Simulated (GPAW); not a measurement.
# Sn (I4_1/amd): the Sn K absorption edge, part 3 of 3

Aim: the near-edge shape at the Sn K edge of Sn (I4_1/amd), and what the core hole does to it.

GPAW 26.7.0; X-ray absorption from dipole matrix elements to empty bands, plane-wave PAW PBE.

So far. Step 5 (Spectrum with XCH, Sn atom 1): Main maxima below 27 eV (height): 4.6 eV (1.23) and 24.4 eV (1.01).  Step 6 (Spectrum with FCH, Sn atom 1): The time allowed ran out, so this step gives no result.

The database entry behind the starting cell differs from later determinations by our own check (about 0.15 % long, nanocrystals), so it need not match the best structure at ambient conditions.

### 8. Spectrum with XCH, Sn atom 1

A smaller cell brings the holes closer; here they are 5.8 Å apart.

Changed against the first core-hole run: supercell atoms from 12 to 6; the field's mesh follows (4×4×4 to 5×5×5).

xas.py

```python
import numpy as np
from ase import Atoms
from ase.parallel import parprint, paropen
from gpaw import GPAW, PW, FermiDirac, Mixer, MixerDif, setup_paths
from gpaw.test import gen
setup_paths.insert(0, '.')
gen('Sn', name='fch1s', xcname='PBE', corehole=(1, 0, 1), write_xml=True)
from gpaw.mpi import world
world.barrier()

atoms = Atoms('Sn6',
    cell=[[0, 5.83928815, 0],
     [5.83928815, 0, 0],
     [2.91964407, 2.91964407, -4.7814]],
    scaled_positions=[[0.58333333, 0.08333333, 0.83333333],
     [0.91666667, 0.41666667, 0.16666667],
     [0.25, 0.75, 0.5],
     [0, 0, 0],
     [0.33333333, 0.33333333, 0.33333333],
     [0.66666667, 0.66666667, 0.66666667]],
    pbc=True)
atoms.calc = calc = GPAW(legacy_gpaw=True, mode=PW(430), xc='PBE', setups={0: 'fch1s'},
    kpts={'size': (5, 5, 5), 'gamma': True}, occupations=FermiDirac(0.1),
    charge=-1, mixer=Mixer(0.1, 5, 50), maxiter=150,
    convergence={'density': 0.0001}, txt='scf.txt')
energy = atoms.get_potential_energy() + calc.get_reference_energy()
ef = calc.get_fermi_level()
out = dict(energy=energy, fermi=ef, forces=atoms.get_forces().tolist())
parprint(f'all-electron energy {energy:.4f} eV, Fermi level {ef:.4f} eV')
ev = np.array([[calc.get_eigenvalues(k, s) for k in range(len(calc.get_ibz_k_points()))] for s in range(calc.get_number_of_spins())])
out['homo'], out['lumo'], out['counts'] = ev[ev < ef].max(), ev[ev > ef].min(), sorted(set((ev < ef).sum((0, 2)).tolist()))
out['filled'] = (ev[:, 0] < ef).sum(1).tolist()

from ase.units import Ha
from gpaw.xas import dipole_matrix_elements
nb = int(calc.get_number_of_electrons() / 2) + 100
top, nb = nb, nb + 8 + nb // 12
nscf = calc.fixed_density(kpts={'size': (6, 6, 6), 'gamma': True}, nbands=nb,
    convergence={'bands': top, 'eigenstates': 1e-5}, maxiter=60, txt='nscf.txt')
cell = atoms.cell.array
ops = [cell.T @ U.T @ np.linalg.inv(cell.T) for U in nscf.wfs.kd.symmetry.op_scc]
E = np.arange(-6, 34, 0.1)
fwhm = np.interp(E, [4, 25], [8.49, 8.49])
Y, X, zero, highest = 0, 0, 1e9, 1e9
for spin in range(nscf.get_number_of_spins()):
    wfs = nscf.wfs
    A = dipole_matrix_elements(wfs.setups[0])
    eps = np.zeros((wfs.kd.nibzkpts, nb))
    d = np.zeros((3, A.shape[1], wfs.kd.nibzkpts, nb), complex)
    for kpt in wfs.kpt_u:
        if kpt.s == spin and 0 in kpt.P_ani:
            eps[kpt.k] = kpt.eps_n * Ha
            d[:, :, kpt.k] = (kpt.weight * wfs.nspins / 2) ** 0.5 * np.inner(A, kpt.P_ani[0])
    world.sum(eps)
    world.sum(d)
    T = np.einsum('amkn,bmkn->abkn', d, d.conj()).real
    T = sum(np.einsum('ai,ijkn,bj->abkn', R, T, R) for R in ops) / len(ops)
    empty = eps > ef
    zero, highest = min(zero, eps[empty].min()), min(highest, eps[:, top - 1].min())
    lines = [(eps, T, empty)] if spin == 0 else lines + [(eps, T, empty)]
for eps, T, empty in lines:
    f = np.einsum('aakn->akn', T).reshape(3, -1)
    x = eps.ravel() - zero
    w = np.interp(x, E, fwhm) / 2.35482
    g = np.exp(-0.5 * ((E[:, None] - x) / w) ** 2) / (w * (2 * np.pi) ** 0.5)
    Y = Y + (f * empty.ravel()) @ g.T
    X = X + (f * ~empty.ravel()) @ g.T
out.update(E=E.round(2).tolist(), xas=Y.tolist(), xes=X.tolist(), zero=zero, valid=highest - zero, nk=len(eps), nb=nb)
for i in range(0, len(E), 10):
    parprint(f'{E[i]:7.2f}', *(f'{v:10.3e}' for v in Y[:, i]))
import json
with paropen('out.json', 'w') as f:
    json.dump(out, f)
```

Command:

```
> OMP_NUM_THREADS=1 mpirun -n 4 gpaw python xas.py
```

Numbers of over 12 decimals in the logs are rounded to 6 here.

Output:

```text
Input parameters:
  charge: -1
  convergence: {density: 0.0001}
  kpts: {gamma: True,
         size: (5, 5, 5)}
  maxiter: 150
  mixer: {backend: pulay,
          beta: 0.1,
          method: separate,
          nmaxold: 5,
          weight: 50}
  mode: {ecut: 430.0,
         name: pw}
  occupations: {fixmagmom: False,
                name: fermi-dirac,
                width: 0.1}
  setups: {0: fch1s}
  xc: PBE

[...]
*d    :    -0.553351
--------------------------------

Diagonalizing with gridspacing h=0.050

state   all-electron     PAW
-------------------------------
5s:      -0.750245    -0.750982
5p:      -0.441742    -0.443059
4d:      -1.553351    -1.554089
*f:                   -0.026881
-------------------------------
all-electron energy -978797.0174 eV, Fermi level 7.1747 eV
[...]
32.00  1.467e-08  1.467e-08  1.366e-08
  33.00  1.399e-08  1.399e-08  1.308e-08
[key lines of the parts left out:]
Converged after 14 iterations.
Dipole moment: (-7.817703, 7.546513, -0.348813) |e|*Ang
Free energy:    -32.479105
Fermi level: 7.17470
```

Elapsed: 5.5 min, on 4 MPI ranks of Arm Neoverse V2, shared host; peak memory 0.67 GiB.

| E (eV) | first run | this run |
| --- | --- | --- |
| -2.0 | 0.45 | 0.44 |
| -1.0 | 0.61 | 0.59 |
| 0.0 | 0.78 | 0.76 |
| 1.0 | 0.94 | 0.92 |
| 2.0 | 1.07 | 1.06 |
| 3.0 | 1.17 | 1.16 |
| 4.0 | 1.22 | 1.22 |
| 5.0 | 1.23 | 1.23 |
| 6.0 | 1.20 | 1.21 |
| 7.0 | 1.14 | 1.15 |
| 8.0 | 1.08 | 1.09 |
| 9.0 | 1.01 | 1.02 |
| 10.0 | 0.96 | 0.97 |
| 11.0 | 0.92 | 0.92 |
| 12.0 | 0.89 | 0.89 |
| 13.0 | 0.87 | 0.88 |
| 14.0 | 0.87 | 0.87 |
| 15.0 | 0.87 | 0.88 |
| 16.0 | 0.88 | 0.89 |
| 17.0 | 0.90 | 0.90 |
| 18.0 | 0.92 | 0.92 |
| 19.0 | 0.94 | 0.94 |
| 20.0 | 0.96 | 0.96 |
| 21.0 | 0.98 | 0.98 |
| 22.0 | 1.00 | 1.00 |
| 23.0 | 1.01 | 1.01 |
| 24.0 | 1.01 | 1.01 |
| 25.0 | 1.01 | 1.01 |
| 26.0 | 1.01 | 1.01 |
| 27.0 | 1.00 | 1.01 |
| 28.0 | 0.99 | 1.00 |
| 29.0 | 0.98 | 0.98 |
| 30.0 | 0.96 | 0.96 |
| 31.0 | 0.93 | 0.94 |

The scaled spectrum changes by 1 % r.m.s. The highest intensity below 24 eV goes from 4.6 eV (1.23) to 4.8 eV (1.23).

The photon energy of the zero moves by -0.06 eV.

### 9. With and without the hole

Both curves are counted from their own zero, so only the shift of weight within the empty states shows.

```
E (eV)  no hole   XCH
  -2.0     0.37  0.45
  -1.0     0.51  0.61
   0.0     0.66  0.78
   1.0     0.82  0.94
   2.0     0.97  1.07
   3.0     1.09  1.17
   4.0     1.18  1.22
   5.0     1.22  1.23
   6.0     1.23  1.20
   7.0     1.20  1.14
   8.0     1.15  1.08
   9.0     1.09  1.01
  10.0     1.03  0.96
  11.0     0.98  0.92
  12.0     0.94  0.89
  13.0     0.91  0.87
  14.0     0.89  0.87
  15.0     0.88  0.87
  16.0     0.88  0.88
  17.0     0.88  0.90
  18.0     0.90  0.92
  19.0     0.91  0.94
  20.0     0.93  0.96
  21.0     0.95  0.98
  22.0     0.97  1.00
  23.0     0.99  1.01
  24.0     1.00  1.01
  25.0     1.00  1.01
  26.0     1.00  1.01
  27.0     1.00  1.00
  28.0     0.99  0.99
  29.0     0.98  0.98
  30.0     0.96  0.96
```

With each curve scaled to its own mean, the area from −2 to 6 eV with the hole is 7.9 against 7.3, and the centre of weight from −1 to 20 eV moves by -0.2 eV (first and strongest maxima below 20 eV: 5.6 eV (1.23) without the hole, 4.6 eV (1.23) with it), a small effect on these measures.

### 10. Results

| Property | Result |
| --- | --- |
| absorber and edge | Sn K, atom 1 of the ground-state input (counted from 1) |
| surroundings | 4 Sn at 3.03 Å and 2 Sn at 3.19 Å (6-fold, site symmetry -4m2) |
| highest intensity below 24 eV | 4.6 eV above the zero, height 1.23 |

What this shows: The Sn K edge of atom 1, with 4 Sn at 3.03 Å and 2 Sn at 3.19 Å (6-fold, site symmetry -4m2), has its highest intensity of the first 24 eV at 4.6 eV above the zero, 1.2 times the mean level of the first 20 eV (Gaussian full width 8.49 eV). With each curve scaled to its own mean, the area from −2 to 6 eV with the hole is 7.9 against 7.3, and the centre of weight from −1 to 20 eV moves by -0.2 eV (first and strongest maxima below 20 eV: 5.6 eV (1.23) without the hole, 4.6 eV (1.23) with it), a small effect on these measures. Changing the supercell atoms from 12 to 6 alters the shape by 1 % r.m.s., so this setting is converged. The script folds with a Gaussian, whereas the core hole's own line is a Lorentzian, so the onset is too steep and the first peak too high. The structure is a published determination, not relaxed.

[Banner, clock and machine lines of the logs are left out without a mark of their own.]

[Logs are printed without paths, hosts, clocks, repeated set-up lines and the standing remarks that a program may print on its own settings, such as how far it seeks lower states.]

[Hosts, paths, dates, database ids (printed as entryN), source tags and the programs' standing remarks are cut or masked in the printed files.]

[Lists of maxima count a maximum above −3 eV only where it reaches 4 % of the highest in the window and stands out from its surroundings by 2 % of it (1.5 % where it reaches 55 %); shoulders and weaker maxima are passed over, and of the rest the first, up to two pre-edge ones and the few strongest are named.]
